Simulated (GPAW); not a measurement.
GeS, treated twice.

The cell holds 4 atoms: 2 Ge and 2 S. Its edges and angles: a = 3.646 Å, b = 4.299 Å, c = 13.700 Å, α = 90.0°, β = 90.0°, γ = 90.0°. It derives from GeS. Vacuum lies along c.

```xyz
4
Lattice="3.6460 0.0000 0.0000 0.0000 4.2990 0.0000 0.0000 0.0000 13.7000" Properties=species:S:1:pos:R:3
Ge    0.9115    1.6005    5.5095
Ge    2.7345    3.7500    8.1905
S     0.9115    2.1594    7.8929
S     2.7345    0.0099    5.8071
```

The first (GPAW, one-shot HSE06 on PBE, PAW, 8×6×1 mesh, static) moved the gap on the mesh from 1.44 eV to 2.14 eV.

What gap does the second give (GPAW, one-shot PBE0 on PBE, PAW, 8×6×1 mesh, static)?

2.83 eV, that is +0.69 eV from the first. A hybrid holds a fixed share of exchange, and no screening is computed.

Measured cost of this study's runs, whether or not they are used above (GPAW, GeS, 4 atoms, cutoff 450 eV), all on 8 MPI ranks of AMD EPYC 7R43 (Zen 3), shared host:

| run | level | k-mesh | wall time |
| --- | --- | --- | --- |
| SCF | PBE | 10×8×1 | 17 s |
| hybrid levels | HSE06 on PBE | 8×6×1 | 8.4 s |
| hybrid levels | PBE0 on PBE | 8×6×1 | 6.7 s |

Each time is that of one step. Some steps read the files of earlier runs, which need not all be listed here.

[Paths, hosts, dates, memory and timing lines, banners, echoed tables and standing remarks are left out of the program output.]

[Logs are printed without paths, hosts, clocks, repeated set-up lines and the standing remarks that a program may print on its own settings, such as how far it seeks lower states.]

[Runs of the session that timed out or met a known fault of the program may be left out.]

[Hosts, paths, dates, database ids (printed as entryN), source tags and the programs' standing remarks are cut or masked in the printed files.]
